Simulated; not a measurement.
**EuAsPt: parallel and opposed starts**

Does EuAsPt prefer parallel or opposed moments?

Method: LDA with U = 6 eV on Eu f; plane-wave spin-polarised DFT, collinear, default PAW files, self-consistent single point.

**What experiment says.**

“Complex magnetic phase diagram in noncentrosymmetric EuPtAs” (2021, arxiv:2111.03879) reports for EuPtAs, tetragonal LaPtSi-type, by isothermal magnetisation (Pb-flux-grown single crystal, field-polarised state, 2 K): moment (saturated moment per Eu, field along c above 8.2 T) 7 μB [Field-polarised saturation moment along c, not the zero-field ordered moment of the …].

### Step 1. Starting point

It takes space group I4_1md (No. 109, tetragonal). The conventional cell has a = 4.232 Å, b = 4.232 Å, c = 14.946 Å, α = 90.00°, β = 90.00°, γ = 90.00°. Eu has 6 As at 3.23 to 3.28 Å and 6 Pt at 3.24 to 3.27 Å nearest. As has 3 Pt at 2.46 to 2.47 Å and 6 Eu at 3.23 to 3.28 Å nearest. Pt has 3 As at 2.46 to 2.47 Å and 6 Eu at 3.24 to 3.27 Å nearest. Farther neighbours are not listed.

### Step 2. Run 1 (ferro ++)

The first start has every moment pointing the same way.

input.yaml reads:

```yaml
crystal:
  lattice:
    - [-2.1158131556, 2.1158131556, 7.4732050028]
    - [2.1158131556, -2.1158131556, 7.4732050028]
    - [2.1158131556, 2.1158131556, -7.4732050028]
  atoms:
    - { symbol: Eu, position: [0.74953758, 0.74953758, 0.0], spin: 7.0 }
    - { symbol: Eu, position: [0.49953758, 0.99953758, 0.5], spin: 7.0 }
    - { symbol: As, position: [0.33150603, 0.33150603, 0.0] }
    - { symbol: As, position: [0.08150603, 0.58150603, 0.5] }
    - { symbol: Pt, position: [0.91603045, 0.41603045, 0.5] }
    - { symbol: Pt, position: [0.16603045, 0.16603045, 0.0] }
magnetization:
  spin_polarized: true
kpoints:
  mp_grid: { grid: [12, 12, 12] }
hamiltonian:
  xc: lda
  hubbard: { sites: [{ species: Eu, l: f, u_eff: 6.0 }] }
scf:
  occupations: { method: fermi_dirac, width: 0.1 }
  lower_state_search: "off"
checkpoint:
  write: ground.run
  compress: false
  write_wavefunctions: false
  write_every: 100000
```

Run with:

```
$ dft run input.yaml --threads 4 --pin off --max-ram 8192MiB --backend cpu --events-out ev --progress --plain --runs-dir out
```

Numbers of over 12 decimals in the logs are rounded to 6 here.

The log of the run:

```text
basis.fft_grid_basis auto: the FFT boxes are laid along the combinations [[1, 0, 1], [0, 1, 1], [0, 0, 1]] of the cell's own vectors, 4.232, 4.232 and 8.050 Å long. The dense box has 30×30×54 points. Along the cell's own vectors, as sized, it would have 54×54×54, 3.24 times as many. Of the 8 symmetry operations that the crystal satisfies within crystal.symmetry.tolerance (time reversal apart; of a slab, those that ke [...]
Eu: projections on atomic orbitals take those of the free atom [Kr 4d10] 4f7 5s2 5p6 5d0 6s2, of charge +0.00 (hamiltonian.pseudopotentials.projection_atoms); the dataset's partial waves leave at most 1.0e-3 of an orbital's norm unspanned inside its sphere
As: projections on atomic orbitals take those of the free atom [Ar] 3d10 4s2 4p3, of charge +0.00 (hamiltonian.pseudopotentials.projection_atoms); the dataset's partial waves leave at most 1.7e-6 of an orbital's norm unspanned inside its sphere
Pt: projections on atomic orbitals take those of the free atom [Kr 4d10 4f14] 5s2 5p6 5d9 6s1, of charge +0.00 (hamiltonian.pseudopotentials.projection_atoms); the dataset's partial waves leave at most 9.1e-5 of an orbital's norm unspanned inside its sphere
Engine: dft, aarch64-unknown-linux-gnu
Pseudopotentials: kind: paw
Pseudopotential: Eu, paw, valence charge 17, recommended cutoff 420 eV (normal), Eu.paw
Pseudopotential: As, paw, valence charge 15, recommended cutoff 420 eV (normal), As.paw
Pseudopotential: Pt, paw, valence charge 18, recommended cutoff 420 eV (normal), Pt.paw
Functional definition: SPW92
  exchange = slater_x
  correlation = pw_c
Crystal: 6 atoms, lattice volume = 133.820 Å³
Basis set: ecut = 420 eV, 2585 PW (Γ), FFT grids on a1+a3, a2+a3, a3
Bands: 69, of which v1, the nominal top of the filled ones, is band 50 counted from 1 (49 counted from 0)
Symmetry: 8 space group operations
Space group: I41md (ITA 109), of the structure as read, at distance tolerance 5.1e-5 Å
Magnetic group: BNS 109.239 (UNI 899), of the structure as read, at distance tolerance 5.1e-5 Å
k-points: 163 of 1728 (time reversal used)
Non-local potential: Eu, projectors of the file, l = 0: 3, l = 1: 2, l = 2: 2, l = 3: 3
Non-local potential: As, projectors of the file, l = 0: 2, l = 1: 2, l = 2: 3, l = 3: 1
Non-local potential: Pt, projectors of the file, l = 0: 3, l = 1: 2, l = 2: 2, l = 3: 1
PAW form: soft (Blöchl's): semilocal exchange-correlation on the pseudo side does not see the compensation charge
PAW frozen core: Eu, regenerated for the run's functional, and the local potential with it (the file was generated under x = pbe(κ = 0.804, μ = 0.219515), c = pbe(β = 0.066725))
PAW frozen core: As, regenerated for the run's functional, and the local potential with it (the file was generated under x = pbe(κ = 0.804, μ = 0.219515), c = pbe(β = 0.066725))
PAW frozen core: Pt, regenerated for the run's functional, and the local potential with it (the file was generated under x = pbe(κ = 0.804, μ = 0.219515), c = pbe(β = 0.066725))
PAW one-centre angular grid: Eu, 590 points (default); XC on 64 Gauss nodes
PAW one-centre angular grid: As, 590 points (default); XC on 64 Gauss nodes
PAW one-centre angular grid: Pt, 590 points (default); XC on 64 Gauss nodes
Initial density: superposition of atomic densities (chi_scale 0.1, normalization cell)
Starting moments: Σ|m| = 14 μB on 2 of 6 sites
Initial wavefunctions: pseudopotential atomic-orbital guess
Functional: x = slater, c = lda
SCF iter   1: F=—  HF=-51172.939417 eV  |F-HF|=—  |Δ(HF+E_count)|=         —  Δρ=2.55e-1 (↑2.55e-1 ↓1.91e-1)  dr2=1.51e1  dr2_m=5.93e1  M=14.710 μB ∫|m|=15.006 μB  β_m=1.00  ethr=3.10e-3  ⟨swp⟩=5.9  Hψ=75076  notcnv=0  defer=47
preconditioner: auto → Kerker (q_TF=auto, 2.599 Å⁻¹)  [metal: Δε(μ)=0.002 eV  Ē_g=10.878 eV  σ=0.100 eV  W_gap=0.01  n_scr=42 (ndim 8)  ℏωp=24.9 eV  f_vac=0.000  D(μ)=3.48/eV (n_scr^D=24)]
spin=Collinear: Kerker preconditioning applied to the charge; magnetization (m = ρ↑ − ρ↓) channel mixes plain (no charge-response kernel on spin).
SCF iter   2: F=—  HF=-51157.683845 eV  |F-HF|=—  |Δ(HF+E_count)|=    1.53e1  Δρ=4.69e-2 (↑4.69e-2 ↓2.14e-2)  dr2=2.62e0  dr2_m=1.08e0  M=14.202 μB ∫|m|=14.533 μB  β_m=1.00  ethr=3.10e-3  ⟨swp⟩=3.2  Hψ=53481  notcnv=0  defer=2076
SCF iter   3: F=—  HF=-51164.001697 eV  |F-HF|=—  |Δ(HF+E_count)|=    6.32e0  Δρ=1.26e-2 (↑1.26e-2 ↓6.69e-3)  dr2=3.87e-1  dr2_m=2.62e-2  M=14.058 μB ∫|m|=14.342 μB  β_m=1.00  ethr=2.62e-3  ⟨swp⟩=3.8  Hψ=51938  notcnv=0  defer=2215
SCF iter   4: F=—  HF=-51168.790682 eV  |F-HF|=—  |Δ(HF+E_count)|=    4.79e0  Δρ=5.73e-3 (↑5.73e-3 ↓4.63e-3)  dr2=1.30e-1  dr2_m=1.30e-2  M=13.995 μB ∫|m|=14.262 μB  β_m=0.30  ethr=3.87e-4  ⟨swp⟩=3.5  Hψ=44501  notcnv=0  defer=2243
SCF iter   5: F=—  HF=-51172.320140 eV  |F-HF|=—  |Δ(HF+E_count)|=    3.53e0  Δρ=4.13e-3 (↑3.28e-3 ↓4.13e-3)  dr2=1.52e-2  dr2_m=1.39e-2  M=13.996 μB ∫|m|=14.257 μB  β_m=0.30  ethr=1.30e-4  ⟨swp⟩=2.4  Hψ=41720  notcnv=0  defer=2279
Mixer restart at iter 5: flushing history
spin-set hold released at iteration 5 (site moments contracting): the magnetisation degrees of freedom join the quasi-Newton model from the next iteration; the mixer history was flushed
SCF iter   6: F=—  HF=-51173.447119 eV  |F-HF|=—  |Δ(HF+E_count)|=    1.13e0  Δρ=4.02e-3 (↑3.95e-3 ↓4.02e-3)  dr2=8.12e-3  dr2_m=1.77e-2  M=13.986 μB ∫|m|=14.244 μB  β_m=0.62  ethr=1.52e-5  ⟨swp⟩=2.5  Hψ=44581  notcnv=0  defer=2276
SCF iter   7: F=—  HF=-51174.438416 eV  |F-HF|=—  |Δ(HF+E_count)|=   9.91e-1  Δρ=1.32e-3 (↑1.13e-3 ↓1.32e-3)  dr2=1.41e-3  dr2_m=1.67e-3  M=13.980 μB ∫|m|=14.230 μB  β_m=0.68  ethr=8.12e-6  ⟨swp⟩=3.1  Hψ=46250  notcnv=0  defer=2274
SCF iter   8: F=—  HF=-51174.441860 eV  |F-HF|=—  |Δ(HF+E_count)|=   3.44e-3  Δρ=1.61e-3 (↑1.61e-3 ↓3.76e-4)  dr2=2.20e-3  dr2_m=1.08e-3  M=13.970 μB ∫|m|=14.223 μB  β_m=0.67  ethr=1.41e-6  ⟨swp⟩=2.1  Hψ=36793  notcnv=0  defer=2258
SCF iter   9: F=—  HF=-51174.441304 eV  |F-HF|=—  |Δ(HF+E_count)|=   5.55e-4  Δρ=1.92e-4 (↑1.92e-4 ↓1.81e-4)  dr2=1.77e-4  dr2_m=2.23e-5  M=13.977 μB ∫|m|=14.228 μB  β_m=0.76  ethr=1.41e-6  ⟨swp⟩=2.0  Hψ=34949  notcnv=0  defer=2255
SCF iter  10: F=—  HF=-51174.441281 eV  |F-HF|=—  |Δ(HF+E_count)|=   2.36e-5  Δρ=7.59e-5 (↑7.15e-5 ↓7.59e-5)  dr2=5.93e-5  dr2_m=4.17e-7  M=13.978 μB ∫|m|=14.229 μB  β_m=0.88  ethr=1.77e-7  ⟨swp⟩=2.3  Hψ=32454  notcnv=0  defer=2255
SCF iter  11: F=—  HF=-51174.441263 eV  |F-HF|=—  |Δ(HF+E_count)|=   1.74e-5  Δρ=2.71e-5 (↑2.71e-5 ↓2.60e-5)  dr2=6.57e-6  dr2_m=1.08e-7  M=13.978 μB ∫|m|=14.229 μB  β_m=0.73  ethr=5.93e-8  ⟨swp⟩=2.0  Hψ=34939  notcnv=0  defer=2255
SCF iter  12: F=—  HF=-51174.441257 eV  |F-HF|=—  |Δ(HF+E_count)|=   6.94e-6  Δρ=1.64e-5 (↑1.64e-5 ↓9.08e-6)  dr2=4.51e-7  dr2_m=1.11e-7  M=13.978 μB ∫|m|=14.229 μB  β_m=0.83  ethr=6.57e-9  ⟨swp⟩=2.1  Hψ=34589  notcnv=0  defer=2255
SCF iter  13: F=—  HF=-51174.441257 eV  |F-HF|=—  |Δ(HF+E_count)|=   3.86e-7  Δρ=4.58e-6 (↑4.58e-6 ↓4.55e-6)  dr2=1.14e-7  dr2_m=3.75e-9  M=13.978 μB ∫|m|=14.229 μB  β_m=0.91  ethr=1.00e-10  ⟨swp⟩=12.9  Hψ=103280  notcnv=0
SCF iter  14: F=-51174.441257 eV  HF=-51174.441257 eV  |F-HF|=2.19e-8  |Δ(HF+E_count)|=   1.18e-9  Δρ=1.99e-6 (↑1.91e-6 ↓1.99e-6)  dr2=3.15e-8  dr2_m=8.81e-11  M=13.978 μB ∫|m|=14.229 μB  ethr=1.00e-10  ⟨swp⟩=3.0  Hψ=48482  notcnv=0
SCF 1 converged in 14 iterations: F = -51174.441257 eV  dr2 = 3.15e-8
  greatest PAW one-centre occupation: 1.000 electrons in one spin orbital (limit 2), on the Eu atom at site 1 (counted from 0), in its partial waves of l = 0
SCF converged after 14 iterations
Magnetization: 13.9778 μB (56.9889 up, 43.0111 down)
Absolute magnetization: 14.2264 μB (∫|ρ↑−ρ↓|, with the PAW one-centre terms)
Spin contamination: 0.1435 ħ² per cell (⟨S²⟩ above its minimum at these occupations)
Per-site moments (μB) at R_I (Å): [(6.886556, 1.333740), (6.886556, 1.333740), (-0.024255, 1.016516), (-0.024255, 1.016516), (-0.031014, 1.016516), (-0.031014, 1.016516)]
Free energy (F): -51174.441257 eV
Harris-Foulkes:  -51174.441257 eV  (|F-HF|=2.19e-8)
Internal energy: -51174.357814 eV  (E = F + TS)
E sigma→0 (E₀):  -51174.399535 eV
Entropy (-TS):   -0.083443 eV (-13.907 meV/atom)
Fermi energy:    13.829728 eV
--- Per-component energies (eV) ---
  E_band       = -877.275126
  E_kinetic    = 2193.958372
  E_local      = -11031.907810  (includes V_loc(G=0)·N_el)
  E_nonlocal   = 55.864781
  E_hartree    = 4862.168460
  E_xc         = -1031.674468
  E_vxc        = -1171.865397  (∫ρ·V_xc dr)
  E_hubbard    = 0.378731  (on-site DFT+U / exact-exchange correction)
  E_vhub       = -41.039445  (the Hubbard potential's part of the band-sum identity)
  E_paw        = -34250.686428  (= ΣΔE_a)
  E_vpaw       = -606.637795  (= ΣTr[D̂ρ^β])
  E_aug_tail   = 0.000342  (compensation charges beyond the density's cutoff)
  E_ewald      = -11979.807769
  E_core_change = 7.347976  (= ΣΔE_core)
  E_smearing   = -0.083443  (= −TS)
  E_closure    = -0.000000  (closes the sum)
  Σ components = -51174.441257   (vs F -51174.441257, Δ=0.00e0)
Occupation matrices written to <dir>
```

The job ended after 1.9 min (4 threads of Arm Neoverse V2, shared host; peak memory 2.4 GiB).

Site moment by atom:

```tsv
atom	site moment (μB)
Eu1	6.89
Eu2	6.89
As3	-0.02
As4	-0.02
Pt5	-0.03
Pt6	-0.03
```

The run ends ferromagnetic, with moments up to 6.89 μB.

### Step 3. Order 2, typed as antiferro q=(0,1/2,0) +−+−

Wavevectors q are in fractions of the reciprocal vectors of the first cell as typed.

Now an order with opposed moments, at the same cutoff and smearing.

The cell is doubled to 12 atoms to hold this order.

input.yaml, the sections that differ from step 2:

```yaml
crystal:
  lattice:
    - [-2.1158131556, 2.1158131556, 7.4732050028]
    - [4.2316263112, -4.2316263112, 14.9464100056]
    - [2.1158131556, 2.1158131556, -7.4732050028]
  atoms:
    - { symbol: Eu, position: [0.74953758, 0.37476879, 0.0], spin: 7.0 }
    - { symbol: Eu, position: [0.74953758, 0.87476879, 0.0], spin: -7.0 }
    - { symbol: Eu, position: [0.49953758, 0.49976879, 0.5], spin: 7.0 }
    - { symbol: Eu, position: [0.49953758, 0.99976879, 0.5], spin: -7.0 }
    - { symbol: As, position: [0.33150603, 0.165753015, 0.0] }
    - { symbol: As, position: [0.33150603, 0.665753015, 0.0] }
    - { symbol: As, position: [0.08150603, 0.290753015, 0.5] }
    - { symbol: As, position: [0.08150603, 0.790753015, 0.5] }
    - { symbol: Pt, position: [0.91603045, 0.208015225, 0.5] }
    - { symbol: Pt, position: [0.91603045, 0.708015225, 0.5] }
    - { symbol: Pt, position: [0.16603045, 0.083015225, 0.0] }
    - { symbol: Pt, position: [0.16603045, 0.583015225, 0.0] }
kpoints:
  mp_grid: { grid: [12, 6, 12] }
# magnetization, hamiltonian, scf, checkpoint: as in step 2
```

The log of the run:

```text
Error: checkpoint.write: ground.run already holds an earlier run's record — point checkpoint.write elsewhere, resume that run or, if it is complete, take its recorded result, or move the directory away; unasked, a fresh run replaces only a completed run, and never one that it reads
`dft run` on that run's directory resumes the run, reports it if it is complete, or says why it cannot. `--resume` on an input does so where the record shows the same inputs, and else moves that run aside where it may
```

The job ended after 0.58 s (4 threads; peak memory 0.26 GiB).

The input was rejected at the start.

The program's message: “Error: checkpoint.write: ground.run already holds an earlier run's record — point checkpoint.write elsewhere, resume that run or, if it is complete, take its recorded result, or move the directory awa …”

The program's reason: checkpoint.write: ground.run already holds an earlier run's record — point checkpoint.write elsewhere, resume that run or, if it is complete, take its recorded result, or move the directory away.

### Step 4. Order 3, typed as antiferro q=(0,0,1/2) +−+−

The cell is doubled to 12 atoms to hold this order.

input.yaml, the sections that differ from step 3:

```yaml
crystal:
  lattice:
    - [-2.1158131556, 2.1158131556, 7.4732050028]
    - [2.1158131556, -2.1158131556, 7.4732050028]
    - [4.2316263112, 4.2316263112, -14.9464100056]
  atoms:
    - { symbol: Eu, position: [0.74953758, 0.74953758, 0.0], spin: 7.0 }
    - { symbol: Eu, position: [0.74953758, 0.74953758, 0.5], spin: -7.0 }
    - { symbol: Eu, position: [0.49953758, 0.99953758, 0.25], spin: 7.0 }
    - { symbol: Eu, position: [0.49953758, 0.99953758, 0.75], spin: -7.0 }
    - { symbol: As, position: [0.33150603, 0.33150603, 0.0] }
    - { symbol: As, position: [0.33150603, 0.33150603, 0.5] }
    - { symbol: As, position: [0.08150603, 0.58150603, 0.25] }
    - { symbol: As, position: [0.08150603, 0.58150603, 0.75] }
    - { symbol: Pt, position: [0.91603045, 0.41603045, 0.25] }
    - { symbol: Pt, position: [0.91603045, 0.41603045, 0.75] }
    - { symbol: Pt, position: [0.16603045, 0.16603045, 0.0] }
    - { symbol: Pt, position: [0.16603045, 0.16603045, 0.5] }
kpoints:
  mp_grid: { grid: [12, 12, 6] }
# magnetization, hamiltonian, scf, checkpoint: as in step 3
```

The log of the run:

```text
Eu: projections on atomic orbitals take those of the free atom [Kr 4d10] 4f7 5s2 5p6 5d0 6s2, of charge +0.00 (hamiltonian.pseudopotentials.projection_atoms); the dataset's partial waves leave at most 1.0e-3 of an orbital's norm unspanned inside its sphere
As: projections on atomic orbitals take those of the free atom [Ar] 3d10 4s2 4p3, of charge +0.00 (hamiltonian.pseudopotentials.projection_atoms); the dataset's partial waves leave at most 1.7e-6 of an orbital's norm unspanned inside its sphere
[...]
with nothing else changed it takes a maximum of at least 9.05 GiB, with nothing to spare, and 9.95 GiB leaves up to a tenth: --max-ram 9.95GiB where that set the maximum, else more of the term that did, and with no share typed, where 9.95 GiB is over 0.88 of the host's memory or its container's limit, a share of 0.88 or more that holds the maximum too (--max-ram-frac F), where one does; The budget is ten elevenths of [...]
```

The job ended after 9.9 s (4 threads; peak memory 3.4 GiB).

The program refused the input before any cycle.

The program's message: “Error: memory limit exceeded: the `cold-start seed` phase needs 9.05 GiB against the run's memory maximum of 8.00 GiB; largest carriers: wavefunctions 5.55 GiB, hubbard atomic tables 2.92 GiB, unmodel …”

The program's reason: memory limit exceeded: the `cold-start seed` phase needs 9.05 GiB against the run's memory maximum of 8.00 GiB.

### Step 5. Order 4, typed as antiferro +−

The density is converged from the given moments; the state reached depends on that start.

input.yaml, the sections that differ from step 4:

```yaml
crystal:
  lattice:
    - [-2.1158131556, 2.1158131556, 7.4732050028]
    - [2.1158131556, -2.1158131556, 7.4732050028]
    - [2.1158131556, 2.1158131556, -7.4732050028]
  atoms:
    - { symbol: Eu, position: [0.74953758, 0.74953758, 0.0], spin: 7.0 }
    - { symbol: Eu, position: [0.49953758, 0.99953758, 0.5], spin: -7.0 }
    - { symbol: As, position: [0.33150603, 0.33150603, 0.0] }
    - { symbol: As, position: [0.08150603, 0.58150603, 0.5] }
    - { symbol: Pt, position: [0.91603045, 0.41603045, 0.5] }
    - { symbol: Pt, position: [0.16603045, 0.16603045, 0.0] }
kpoints:
  mp_grid: { grid: [12, 12, 12] }
# magnetization, hamiltonian, scf, checkpoint: as in step 4
```

The log of the run:

```text
[...]
Crystal: 6 atoms, lattice volume = 133.820 Å³
Basis set: ecut = 420 eV, 2585 PW (Γ), FFT grids on a1+a3, a2+a3, a3
Bands: 69, of which v1, the nominal top of the filled ones, is band 50 counted from 1 (49 counted from 0)
Symmetry: 4 space group operations
[...]
k-points: 280 of 1728 (time reversal used)
[...]
Per-site moments (μB) at R_I (Å): [(6.889483, 1.333740), (-6.889459, 1.333740), (-0.00611675, 1.016516), (0.00611776, 1.016516), (0.00806352, 1.016516), (-0.00806288, 1.016516)]
Free energy (F): -51174.440957 eV
[...]
Internal energy: -51174.357726 eV  (E = F + TS)
E sigma→0 (E₀):  -51174.399342 eV
Entropy (-TS):   -0.083231 eV (-13.872 meV/atom)
Fermi energy:    13.832128 eV
[...]
Occupation matrices written to <dir>
[key lines of the parts left out:]
SCF converged after 14 iterations
Magnetization: 0.0000 μB (50.0000 up, 50.0000 down)
```

The job ended after 3 min (4 threads; peak memory 4 GiB).

The run ends antiferromagnetic, with moments up to 6.89 μB.

### Step 6. Energies of the orders

Lowest of the starts tried; no proof of the ground state. Ranking, by row:

```tsv
typed order	final state	order kept	energy over the lowest (meV an atom)	energy (meV a magnetic atom)	largest moment (μB)	net moment (μB a cell)	atoms
ferro ++	ferromagnetic	yes	0	0	6.887	13.98	6
antiferro +-	antiferromagnetic	yes	0.05	0.15	6.889	0	6
```

### Step 7. Results

| Property | Result |
| --- | --- |
| lowest state found | ferromagnetic (typed ferro ++) |
| largest site moment in that state | 6.89 μB |
| net moment a cell in that state | 14.0 μB |
| next state | antiferromagnetic, 0.150 meV a magnetic atom higher |

In words: Of the runs that finished, the ferromagnetic state from the start «ferro ++» lies lowest, with moments up to 6.89 μB, 0.15 meV a magnetic atom below the next, an antiferromagnetic state. The two lowest states lie so close that the mesh, the functional or spin–orbit coupling could swap them. The moments on Eu change by no more than 1 % between the orders, so they keep their size. Not in the ranking, since the run did not finish: «antiferro q=(0,1/2,0) +−+−» and «antiferro q=(0,0,1/2) +−+−». These are free energies at a smearing of 0.1 eV; extrapolated to zero width the step to the next state is 0.0967 meV a magnetic atom.

To bear in mind: Only free energies at a smearing of 0.1 eV are compared; with states at the Fermi level the differences shift at zero width. Only 2 distinct collinear end states were compared; further patterns, canted and longer-period orders are not in the ranking. Computed site moments are spin alone, and a bulk measurement is set against the net moment of the parallel state; measured ones hold the orbital part as well. The cell is a computed entry of a database, at its computed volume; whether it is the phase that this substance takes at low temperature was not checked, so the results belong to this structure alone. The program's own search for lower states was off in the run that this rests on. The 4f shell is half filled, so it carries no orbital moment to first order.

Calculation against experiment:

```
                                     quantity  measured  LDA with U = 6 eV on Eu f
moment (net of the parallel state, a Eu) (μB)         7              6.99 (-0.2 %)
```

Measured values from arxiv:2111.03879 (2021).

How well it matches: The moment is off by -0.2 %. No cell relaxation is part of this session.

[Logs and program files are shortened in this print: banners, set-up blocks, solver, clock and traceback lines can be left out without a mark of their own.]

[Logs are printed without paths, hosts, clocks, repeated set-up lines and the standing remarks that a program may print on its own settings, such as how far it seeks lower states.]

[Hosts, paths, dates, database ids (printed as entryN), source tags and the programs' standing remarks are cut or masked in the printed files.]

[Where a cell is said to come from a database of computed structures, the database is the Materials Project.]
